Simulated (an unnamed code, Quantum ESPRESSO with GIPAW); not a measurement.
# C_Q, η_Q and the second-order shift of 11B in BN

A plane-wave PAW calculation (PBEsol, the unnamed code) gives this electric field gradient, in 10²¹ V/m² and Cartesian axes, at one B site of BN (atom 2; BN3; site symmetry 3m):

```
     -1.3867        0.0000        0.0000
      0.0000       -1.3867        0.0000
      0.0000        0.0000        2.7734
```

11B has spin 3/2, Q = 0.04059 barn and |γ|/2π = 13.6630 MHz/T. The cell is the R3m form of a database entry, atoms and cell relaxed, static and at 0 K. 

**Task.** Find C_Q, η_Q and ν_Q, and the shift and width of the central transition under fast MAS at 11.7 T and 14.1 T.

1. The tensor is symmetric and traceless. Its eigenvalues, ordered by size, are V_xx = -1.3867, V_yy = -1.3867 and V_zz = 2.7734.

2. η_Q = (V_xx − V_yy)/V_zz = 0.000.

3. C_Q = eQV_zz/h. One unit of 10²¹ V/m² with one barn gives 24.18 MHz, so C_Q = 24.18 × 0.04059 × 2.7734 = 2.722 MHz. A spectrum shows its size, not its sign.

4. ν_Q = 3C_Q/[2I(2I−1)] = 1.361 MHz in size, and P_Q = |C_Q|√(1 + η²/3) = 2.722 MHz.

5. The resonances lie at ν0 = 159.86 and 192.65 MHz, so ν_Q/ν0 is 0.009 at most and second order holds. The centre of gravity moves by δ_Q = −(3/40)(P_Q/ν0)² F × 10⁶ ppm, with F = [I(I+1) − 3/4]/[I²(2I−1)²] = 0.3333: -7.25 ppm at 11.7 T and -4.99 ppm at 14.1 T.

6. Summing the second-order term over orientations gives a full width of 15.5 ppm (2.5 kHz) and 10.7 ppm (2.1 kHz). In ppm both fall as 1/B²: (11.7/14.1)² = 0.689. The spinning rate must pass the static width for this shape to show cleanly.

Measured cost: 0.65 s on 4 threads of Arm Neoverse V1, shared host (unnamed code, SCF and fields at the nuclei, PBEsol, BN, 2 atoms, k-mesh 10×10×10, cutoff 420 eV).

[Banner, clock, file and message-heading lines were taken out of the pw.x and gipaw.x logs.]

[Logs are printed without paths, hosts, clocks, repeated set-up lines and the standing remarks that a program may print on its own settings, such as how far it seeks lower states.]

[Hosts, paths, dates, database ids (printed as entryN), source tags and the programs' standing remarks are cut or masked in the printed files.]

[This study's Quantum ESPRESSO runs used a patched development version (8.0dev).]
